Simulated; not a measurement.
Computed results, one entry a study.

```
Y (P6_3/mmc): electron–phonon coupling and resistivity
1.0
     3.65824    0.00000    0.00000
    -1.82912    3.16813    0.00000
     0.00000    0.00000    5.66828
Y
2
Direct
  0.33333 0.66667 0.25000
  0.66667 0.33333 0.75000
# method: DFT PBE, scalar-relativistic, plane waves, PAW
# program: unnamed code
# settings of one run: cutoff 420 eV, 12×12×6 k-mesh, Methfessel-Paxton occupations, smearing width 0.2 eV, 18×18×12 scattering mesh, 3×3×2 q-mesh
# cost: 8 runs, 13 min in all on 4 threads of Arm Neoverse V1, shared host (the runs of this entry)
# notes: The resistivity is not converged: the component that moves most changes by 14 % between the two finest meshes at 300 K. At 800 K the mean free path from ρℓ/ρ falls to about 0.70 nm in the direction where it is shortest, a few atomic spacings, where real metals begin to saturate below the Boltzmann values. In the run quoted no mode is imaginary at the wavevectors of the 3×3×2 mesh; wavevectors off that mesh are interpolated. Only scattering by harmonic phonons counts; impurities, grain boundaries and thermal expansion are left out.
# run: PBE, q 3×3×2, k 12×12×6, scattering 18×18×12
# coupling constant λ: 0.582
# log mean phonon energy ħω_log: 11.3 meV
# states at the Fermi level: 1.89 states/eV/spin/cell
# resistivity at 300 K: 70.6, 70.6, 30.9 μΩ cm (xx, yy, zz)
# Drude plasma energy: 3.26, 3.26, 4.99 eV (xx, yy, zz)
# resistivity times mean free path: 15.4, 15.4, 6.36 × 10⁻¹⁶ Ω m² (xx, yy, zz)
# Hall coefficient at 300 K: -0.75, -0.75, -26 (field along x, y, z) × 10⁻¹¹ m³/C
# change between its two finest scattering meshes: λ 5 %, resistivity at 300 K 14 %
# time of that run: 5.5 min
```

[Logs are printed without paths, hosts, clocks, repeated set-up lines and the standing remarks that a program may print on its own settings, such as how far it seeks lower states.]

[Hosts, paths, dates, database ids (printed as entryN), source tags and the programs' standing remarks are cut or masked in the printed files.]
